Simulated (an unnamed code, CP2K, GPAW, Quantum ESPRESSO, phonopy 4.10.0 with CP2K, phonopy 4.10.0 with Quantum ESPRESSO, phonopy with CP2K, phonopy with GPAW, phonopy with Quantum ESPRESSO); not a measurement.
# TlBr (Fm-3m): frozen phonons in the unit cell, part 3 of 3

Aim: the zone-centre modes of TlBr (Fm-3m) from the forces on displaced atoms, in more than one program.

unnamed code; DFT LDA, scalar-relativistic, plane waves, PAW (first level; the others are named where they enter).

So far, highest optical zone-centre mode (no LO-TO term) (cm⁻¹): step 6 (linear response in the unnamed code, LDA) 67.2; step 8 (from forces to phonons, GPAW LDA) 66.0.

**12. From forces to phonons, Quantum ESPRESSO LDA (own cell)**

Level of this step: DFT LDA, scalar-relativistic, plane waves, JTH PAW pseudopotentials (phonopy 4.10.0 with Quantum ESPRESSO).

The input, phonons.py:

```python
import numpy as np
import phonopy

ph = phonopy.load('phonopy_disp.yaml', produce_fc=False, is_nac=False)
f = np.load('forces.npy')
ph.forces = f - f.mean(axis=1, keepdims=True)
ph.produce_force_constants()
ph.symmetrize_force_constants()
ph.run_qpoints([[0, 0, 0]])
print('THz', np.round(ph.qpoints.frequencies[0], 3))
ph.set_irreps([0, 0, 0], degeneracy_tolerance=0.05)
ph.show_irreps()
```

Run with:

```
> python phonons.py
```

The program printed:

```text
THz [0.    0.    0.    2.074 2.074 2.074]

-------------------------------
  Irreducible representations
-------------------------------
q-point: [0. 0. 0.]
Point group: m-3m
Point group at q-point: m-3m

Original rotation matrices:

     1         2         3         4         5         6
 --------  --------  --------  --------  --------  --------
  1  0  0  -1  0  0   1  1  1  -1 -1 -1   0  1  0   0 -1  0
  0  1  0   0 -1  0   0  0 -1   0  0  1   1  0  0  -1  0  0
  0  0  1   0  0 -1  -1  0  0   1  0  0  -1 -1 -1   1  1  1

     7         8         9        10        11        12
 --------  --------  --------  --------  --------  --------
  0  0 -1   0  0  1   0  0  1   0  0 -1  -1  0  0   1  0  0
  1  1  1  -1 -1 -1  -1 -1 -1   1  1  1   0 -1  0   0  1  0
  0 -1  0   0  1  0   1  0  0  -1  0  0   1  1  1  -1 -1 -1

    13        14        15        16        17        18
 --------  --------  --------  --------  --------  --------
 -1 -1 -1   1  1  1   0 -1  0   0  1  0   0  0  1   0  0 -1
  0  0  1   0  0 -1  -1  0  0   1  0  0   0  1  0   0 -1  0
  0  1  0   0 -1  0   0  0 -1   0  0  1  -1 -1 -1   1  1  1

    19        20        21        22        23        24
 --------  --------  --------  --------  --------  --------
 -1  0  0   1  0  0  -1 -1 -1   1  1  1   0 -1  0   0  1  0
  0  0 -1   0  0  1   1  0  0  -1  0  0   1  1  1  -1 -1 -1
  0 -1  0   0  1  0   0  0  1   0  0 -1  -1  0  0   1  0  0

    25        26        27        28        29        30
 --------  --------  --------  --------  --------  --------
  1  0  0  -1  0  0   1  1  1  -1 -1 -1   0  1  0   0 -1  0
 -1 -1 -1   1  1  1   0 -1  0   0  1  0   0  0  1   0  0 -1
  0  1  0   0 -1  0   0  0 -1   0  0  1   1  0  0  -1  0  0

    31        32        33        34        35        36
 --------  --------  --------  --------  --------  --------
  0  0 -1   0  0  1  -1 -1 -1   1  1  1   0 -1  0   0  1  0
[...]
37        38        39        40        41        42
 --------  --------  --------  --------  --------  --------
[...]
43        44        45        46        47        48
 --------  --------  --------  --------  --------  --------
[...]
Transformation matrix:

-0.500  0.000 -0.500
 0.000  0.500  0.500
 0.500  0.500  0.000

Rotation matrices after transformation matrix:

     E         i        C4        S4       C4^2       sgh
 --------  --------  --------  --------  --------  --------
[...]
C4        S4       C4^2       sgh       C2        sgd
 --------  --------  --------  --------  --------  --------
[...]
C4^2       sgh       C2        sgd       C3        S6
 --------  --------  --------  --------  --------  --------
[...]
C2        sgd       C3        S6        C4        S4
 --------  --------  --------  --------  --------  --------
[...]
C3        S6        C2        sgd       C3        S6
 --------  --------  --------  --------  --------  --------
[...]
C4        S4        C3        S6        C4        S4
 --------  --------  --------  --------  --------  --------
[...]
0  1  0   0 -1  0   0  0  1   0  0 -1   0  0  1   0  0 -1
  1  0  0  -1  0  0   1  0  0  -1  0  0   0 -1  0   0  1  0

    C3        S6        C2        sgd       C3        S6
 --------  --------  --------  --------  --------  --------
  0 -1  0   0  1  0  -1  0  0   1  0  0   0 -1  0   0  1  0
  0  0  1   0  0 -1   0  0  1   0  0 -1   0  0 -1   0  0  1
 -1  0  0   1  0  0   0  1  0   0 -1  0   1  0  0  -1  0  0

    C2        sgd       C3        S6        C4        S4
 --------  --------  --------  --------  --------  --------
 -1  0  0   1  0  0   0  1  0   0 -1  0   1  0  0  -1  0  0
  0  0 -1   0  0  1   0  0 -1   0  0  1   0  0 -1   0  0  1
  0 -1  0   0  1  0  -1  0  0   1  0  0   0  1  0   0 -1  0

Character table:

  1 (  -0.000): T1u
    ( 3,   0.0) ( 3, 180.0) ( 1,   0.0) ( 1, 180.0) ( 1, 180.0) ( 1,   0.0)
    ( 1,   0.0) ( 1, 180.0) ( 1, 180.0) ( 1,   0.0) ( 1, 180.0) ( 1,   0.0)
    ( 1, 180.0) ( 1,   0.0) ( 1, 180.0) ( 1,   0.0) ( 0,   0.0) ( 0,   0.0)
    ( 1, 180.0) ( 1,   0.0) ( 0,   0.0) ( 0,   0.0) ( 1,   0.0) ( 1, 180.0)
    ( 0,   0.0) ( 0,   0.0) ( 1, 180.0) ( 1,   0.0) ( 0,   0.0) ( 0,   0.0)
    ( 1,   0.0) ( 1, 180.0) ( 0,   0.0) ( 0,   0.0) ( 1,   0.0) ( 1, 180.0)
    ( 0,   0.0) ( 0,   0.0) ( 1, 180.0) ( 1,   0.0) ( 0,   0.0) ( 0,   0.0)
    ( 1, 180.0) ( 1,   0.0) ( 0,   0.0) ( 0,   0.0) ( 1,   0.0) ( 1, 180.0)

  4 (   2.074): T1u
    ( 3,   0.0) ( 3, 180.0) ( 1,   0.0) ( 1, 180.0) ( 1, 180.0) ( 1,   0.0)
    ( 1,   0.0) ( 1, 180.0) ( 1, 180.0) ( 1,   0.0) ( 1, 180.0) ( 1,   0.0)
    ( 1, 180.0) ( 1,   0.0) ( 1, 180.0) ( 1,   0.0) ( 0,   0.0) ( 0,   0.0)
    ( 1, 180.0) ( 1,   0.0) ( 0,   0.0) ( 0,   0.0) ( 1,   0.0) ( 1, 180.0)
    ( 0,   0.0) ( 0,   0.0) ( 1, 180.0) ( 1,   0.0) ( 0,   0.0) ( 0,   0.0)
    ( 1,   0.0) ( 1, 180.0) ( 0,   0.0) ( 0,   0.0) ( 1,   0.0) ( 1, 180.0)
    ( 0,   0.0) ( 0,   0.0) ( 1, 180.0) ( 1,   0.0) ( 0,   0.0) ( 0,   0.0)
    ( 1, 180.0) ( 1,   0.0) ( 0,   0.0) ( 0,   0.0) ( 1,   0.0) ( 1, 180.0)
```

Numbers from this step:

- highest optical zone-centre mode (no LO-TO term): 69.19 cm⁻¹
- lowest optical zone-centre mode: 69.19 cm⁻¹

No LO-TO term; unit eigenvectors of the mass-weighted matrix. The modes at Γ (shares of kinetic energy by element, %):

| mode | frequency (cm⁻¹) | symmetry | Tl % | Br % |
| --- | --- | --- | --- | --- |
| 1 | 0.0 | T1u | 72 | 28 |
| 2 | 0.0 | T1u | 72 | 28 |
| 3 | 0.0 | T1u | 72 | 28 |
| 4 | 69.2 | T1u | 28 | 72 |
| 5 | 69.2 | T1u | 28 | 72 |
| 6 | 69.2 | T1u | 28 | 72 |

The highest optical mode goes from 67.2 cm⁻¹ in the first level to 69.2 cm⁻¹, in a cell 0.9 % smaller, which alone would push it that way.

**13. The two compared: unnamed-code LDA and Quantum ESPRESSO LDA JTH PAW 40 (own cell)**

Modes are paired by rank here, not by symmetry.

Worked out from the results:

```
root-mean-square difference : 2.03 cm⁻¹
largest difference          : 2.03 cm⁻¹
```

Mode numbers are those of the first run; the acoustic modes at Γ are left out. Frequencies side by side, by row:

| q (reciprocal lattice) | mode | unnamed-code LDA (cm⁻¹) | Quantum ESPRESSO LDA JTH PAW 40 (own cell) (cm⁻¹) |
| --- | --- | --- | --- |
| 0 0 0 | 4 | 67.16 | 69.19 |
| 0 0 0 | 5 | 67.16 | 69.19 |
| 0 0 0 | 6 | 67.16 | 69.19 |

The largest difference on the solved modes is 2.0 cm⁻¹, 3.0 % of the first level's highest frequency.

**14. Displaced cells, CP2K GFN1-xTB**

Extended tight binding keeps a minimal basis and fitted matrix elements, to save cost against DFT; its parameters were fitted to molecules.

This step: GFN1-xTB tight binding, periodic (CP2K 2026.2).

The input, forces.py:

```python
import os
import numpy as np
from ase.io import read, write
from ase.calculators.cp2k import CP2K
from glob import glob

INP = '''&FORCE_EVAL
 &DFT
  &QS
   METHOD xTB
   EPS_DEFAULT 1E-12
   &XTB
    GFN_TYPE 1
    DO_EWALD T
    CHECK_ATOMIC_CHARGES F
   &END
  &END
  &POISSON
   &EWALD
    EWALD_TYPE SPME
    ALPHA 1.0
    GMAX 75
   &END
  &END
  &KPOINTS
   SCHEME MONKHORST-PACK 6 6 6
   GAMMA_CENTERED T
  &END
  &SCF
   EPS_SCF 1E-6
   SCF_GUESS ATOMIC
   ADDED_MOS 8
   &DIAGONALIZATION
   &END
   &MIXING
    METHOD BROYDEN_MIXING
    ALPHA 0.2
    NBUFFER 10
   &END
   &SMEAR
    METHOD FERMI_DIRAC
    ELECTRONIC_TEMPERATURE 300
   &END
  &END
 &END
&END'''

def calculator(label):
    return CP2K(command='mpirun -n 2 cp2k.psmp -s', label=label, xc=None, basis_set=None, basis_set_file=None, potential_file=None,
                pseudo_potential=None, cutoff=None, max_scf=200, poisson_solver=None, stress_tensor=False, print_level='MEDIUM', inp=INP)

forces = []
for name in sorted(glob('POSCAR-*')):
    atoms = read(name, format='vasp')
    atoms.calc = calculator(name.replace('POSCAR', 'disp'))
    forces.append(atoms.get_forces())
    print(name, 'energy', round(atoms.get_potential_energy(), 6), 'eV  largest force', round(float(abs(forces[-1]).max()), 5), 'eV/A', flush=True)
    atoms.calc.close()
np.save('forces.npy', np.array(forces))
```

The input, POSCAR:

```
Tl Br
 1.0000000000000000
    -3.2111062630046341    0.0000000000000000    3.2111062630046341
    -0.0000000000000000    3.2111062630046341    3.2111062630046341
    -3.2111062630046341    3.2111062630046341   -0.0000000000000000
 Tl  Br 
   1   1
Direct
 -0.0000000000000000  0.0000000000000000 -0.0000000000000000
  0.4999999999999999  0.4999999999999999  0.4999999999999998
```

The input, displace.py:

```python
import phonopy
from phonopy.interface.calculator import read_crystal_structure, write_supercells_with_displacements

cell, info = read_crystal_structure('POSCAR', interface_mode='vasp')
ph = phonopy.Phonopy(cell, supercell_matrix=[1, 1, 1], primitive_matrix='P')
ph.generate_displacements(distance=0.03)
write_supercells_with_displacements('vasp', ph.supercell, ph.supercells_with_displacements)
ph.save('phonopy_disp.yaml')
print(len(ph.supercells_with_displacements), 'displaced supercells of', len(ph.supercell), 'atoms')
```

Run with:

```
> python displace.py
> python forces.py
```

The program printed:

```text
POSCAR-001 energy -141.850518 eV  largest force 0.03763 eV/A
POSCAR-002 energy -141.850518 eV  largest force 0.03763 eV/A
```

The largest force component is 0.038 eV/Å.

**15. Force constants by phonopy, CP2K GFN1-xTB**

phonons.py is that of step 12.

Run with:

```
> python phonons.py
```

The program printed:

```text
THz [0.    0.    0.    2.747 2.747 2.747]

-------------------------------
  Irreducible representations
-------------------------------
q-point: [0. 0. 0.]
Point group: m-3m
Point group at q-point: m-3m

Original rotation matrices:

     1         2         3         4         5         6
 --------  --------  --------  --------  --------  --------
  1  0  0  -1  0  0   1  1  1  -1 -1 -1   0  1  0   0 -1  0
  0  1  0   0 -1  0   0  0 -1   0  0  1   1  0  0  -1  0  0
  0  0  1   0  0 -1  -1  0  0   1  0  0  -1 -1 -1   1  1  1

     7         8         9        10        11        12
 --------  --------  --------  --------  --------  --------
[...]
13        14        15        16        17        18
 --------  --------  --------  --------  --------  --------
[...]
37        38        39        40        41        42
[...]
43        44        45        46        47        48
[...]
Transformation matrix:

-0.500  0.000 -0.500
 0.000  0.500  0.500
 0.500  0.500  0.000

Rotation matrices after transformation matrix:

[...]
C4        S4       C4^2       sgh       C2        sgd
[...]
C4^2       sgh       C2        sgd       C3        S6
[...]
C2        sgd       C3        S6        C4        S4
[...]
C3        S6        C2        sgd       C3        S6
[...]
C4        S4        C3        S6        C4        S4
[...]
C3        S6        C2        sgd       C3        S6
 --------  --------  --------  --------  --------  --------
[...]
C2        sgd       C3        S6        C4        S4
 --------  --------  --------  --------  --------  --------
[...]
0  0 -1   0  0  1   0  0 -1   0  0  1   0  0 -1   0  0  1
  0 -1  0   0  1  0  -1  0  0   1  0  0   0  1  0   0 -1  0

Character table:

  1 (  -0.000): T1u
    ( 3,   0.0) ( 3, 180.0) ( 1,   0.0) ( 1, 180.0) ( 1, 180.0) ( 1,   0.0)
    ( 1,   0.0) ( 1, 180.0) ( 1, 180.0) ( 1,   0.0) ( 1, 180.0) ( 1,   0.0)
    ( 1, 180.0) ( 1,   0.0) ( 1, 180.0) ( 1,   0.0) ( 0,   0.0) ( 0,   0.0)
[...]
4 (   2.747): T1u
[...]
( 0,   0.0) ( 0,   0.0) ( 1, 180.0) ( 1,   0.0) ( 0,   0.0) ( 0,   0.0)
    ( 1, 180.0) ( 1,   0.0) ( 0,   0.0) ( 0,   0.0) ( 1,   0.0) ( 1, 180.0)
```

Worked out from the results:

| Item | Value |
| --- | --- |
| highest optical zone-centre mode (no LO-TO term) | 91.63 cm⁻¹ |
| lowest optical zone-centre mode | 91.63 cm⁻¹ |

No LO-TO term; unit eigenvectors of the mass-weighted matrix. The modes at Γ (shares of kinetic energy by element, %):

| mode | frequency (cm⁻¹) | symmetry | Tl % | Br % |
| --- | --- | --- | --- | --- |
| 1 | 0.0 | T1u | 72 | 28 |
| 2 | 0.0 | T1u | 72 | 28 |
| 3 | 0.0 | T1u | 72 | 28 |
| 4 | 91.6 | T1u | 28 | 72 |
| 5 | 91.6 | T1u | 28 | 72 |
| 6 | 91.6 | T1u | 28 | 72 |

The highest optical mode goes from 67 cm⁻¹ in the first level to 92 cm⁻¹ in the same cell, which was relaxed with LDA and not with GFN1-xTB.

**16. Side by side: unnamed-code LDA and CP2K GFN1-xTB**

Numbers from this step:

| Item | Value |
| --- | --- |
| root-mean-square difference | 24.4 cm⁻¹ |
| largest difference | 24.4 cm⁻¹ |

Optical modes, paired by symmetry label. Frequencies side by side, by row:

| q (reciprocal lattice) | mode | unnamed-code LDA (cm⁻¹) | CP2K GFN1-xTB (cm⁻¹) |
| --- | --- | --- | --- |
| 0 0 0 | 4 | 67.2 | 91.6 |
| 0 0 0 | 5 | 67.2 | 91.6 |
| 0 0 0 | 6 | 67.2 | 91.6 |

The largest difference on the solved modes is 24.4 cm⁻¹, 36 % of the first level's highest frequency, on a mode that goes from 67 to 92 cm⁻¹.

**17. All levels side by side**

Results are set side by side.

Optical modes at the zone centre, no LO-TO term. Levels:

| level | volume (Å³/atom) | highest (cm⁻¹) | median (cm⁻¹) | lowest optical (cm⁻¹) | imaginary modes | CPU time (s) |
| --- | --- | --- | --- | --- | --- | --- |
| unnamed-code LDA | 33.11 | 67.2 | 67.2 | 67.2 | 0 | 27 |
| GPAW LDA 600 | 33.11 | 66 | 66 | 66 | 0 | – |
| Quantum ESPRESSO LDA JTH PAW 40 (own cell) | 32.8 | 69.2 | 69.2 | 69.2 | 0 | – |
| CP2K GFN1-xTB | 33.11 | 91.6 | 91.6 | 91.6 | 0 | – |

The highest mode spans 66.0 to 91.6 cm⁻¹ over the rows.

**18. What came out**

```
space group after relaxation                                                : Fm-3m
volume per atom                                                             : 33.1 Å³
gap on the k-mesh                                                           : 1.49 eV
highest and lowest optical mode, unnamed-code LDA                                 : 67 and 67 cm⁻¹
highest and lowest optical mode, GPAW LDA 600                               : 66 and 66 cm⁻¹
highest and lowest optical mode, Quantum ESPRESSO LDA JTH PAW 40 (own cell) : 69 and 69 cm⁻¹
highest and lowest optical mode, CP2K GFN1-xTB                              : 92 and 92 cm⁻¹
highest optical zone-centre mode (no LO-TO term) (first level)              : 67.2 cm⁻¹
```

With unnamed-code LDA the optical modes of TlBr at the zone centre lie at 67 cm⁻¹, so it is stable at Γ. Without the LO-TO term the highest polar mode is the transverse one. In the first level's cell, GPAW LDA 600 misses unnamed-code LDA by 1.8 %, and CP2K GFN1-xTB, the farthest of those kept, misses it by 36 % of its highest frequency (root mean square). Each in its own relaxed cell, Quantum ESPRESSO LDA JTH PAW 40 misses unnamed-code LDA by 3.0 % of its highest frequency (root mean square). Of the further levels GPAW LDA 600 and Quantum ESPRESSO LDA JTH PAW 40 (own cell) stand closest, 4.8 % apart by the same measure. The unnamed code's log warns that its response is not converged in the k mesh. Where modes are paired by rank, a crossing of modes can hide larger changes than these shares show. Run on this crystal but set aside and not shown: GPAW LDA szp(dzp) (a grid too coarse for forces; it missed the first level by 19 % in the root mean square). No row of the table has an imaginary mode at the zone centre; other wavevectors were not solved. No LO-TO term was added to the displaced-cell results, so polar modes near Γ lack their splitting. Fitted and semiempirical models are trusted only near the systems that they were fitted to. These are harmonic frequencies at zero temperature: anharmonic shifts and linewidths and thermal expansion are left out. Spin-orbit coupling is left out, which can matter for the heavy elements here. The unnamed code's log warns that force constants on this k mesh are to be taken as unconverged. The structure comes from a database and need not be the phase that is stable at ambient conditions.

[Host names and launcher messages were left out of these logs when they were recorded.]

[Logs are printed without paths, hosts, clocks, repeated set-up lines and the standing remarks that a program may print on its own settings, such as how far it seeks lower states.]

[Hosts, paths, dates, database ids (printed as entryN), source tags and the programs' standing remarks are cut or masked in the printed files.]

[This study's Quantum ESPRESSO runs used version 7.5.]
